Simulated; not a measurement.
Consider Mn3AlP, space group Pm-3m.

```xyz
10
Lattice="8.2356 0.0000 0.0000 4.1178 4.1178 0.0000 4.1178 0.0000 4.1178" Properties=species:S:1:pos:R:3 pbc="T T T"
Al    0.0000    0.0000    0.0000
Al    4.1178    0.0000    0.0000
Mn    2.0589    2.0589    0.0000
Mn    6.1767    2.0589    0.0000
Mn    2.0589    0.0000    2.0589
Mn    6.1767    0.0000    2.0589
Mn    8.2356    2.0589    2.0589
Mn    4.1178    2.0589    2.0589
P    10.2944    2.0589    2.0589
P     6.1767    2.0589    2.0589
```

Method: PBE; plane-wave spin-polarised DFT, collinear, default PAW files, self-consistent single point. Settings: cutoff 420 eV, 6×12×12 k-mesh, Fermi-Dirac occupations, smearing width 0.05 eV, search for lower states off, initial order antiferro q=(1/2,1/2,1/2) +-+-+-, supercell matrix ([2, 0, 0], [1, 1, 0], [1, 0, 1]), start orbitals atoms, starting moments 0 0 3.5 -3.5 3.5 -3.5 3.5 -3.5 0 0 μB. Functional: PBE. The program's own search for lower states was off in the run that this rests on. The compound is invented; its stability against other structures was not tested.

Question: Predict the site moment.

Opposed moments of equal size cancel, so the cell has no net moment. Symmetry leaves 3 kinds of site among the 10 atoms, and equivalent atoms carry values of equal size. Of the site moment by atom, the largest in size is 1.39 μB, on Mn3.

Site moment by atom:

```csv
atom,site moment (μB)
Al1,0.00
Al2,0.00
Mn3,1.39
Mn4,-1.39
Mn5,1.39
Mn6,-1.39
Mn7,1.39
Mn8,-1.39
P9,0.00
P10,0.00
```

The run (SCF, PBE, spin-polarised, Mn3AlP, 10 atoms, k-mesh 6×12×12, cutoff 420 eV) took 43 s on 2 threads of Arm Neoverse V2, shared host.

[Logs and program files are shortened in this print: banners, set-up blocks, solver, clock and traceback lines can be left out without a mark of their own.]

[Logs are printed without paths, hosts, clocks, repeated set-up lines and the standing remarks that a program may print on its own settings, such as how far it seeks lower states.]

[Hosts, paths, dates, database ids (printed as entryN), source tags and the programs' standing remarks are cut or masked in the printed files.]

[Where a cell is said to come from a database of computed structures, the database is the Materials Project.]
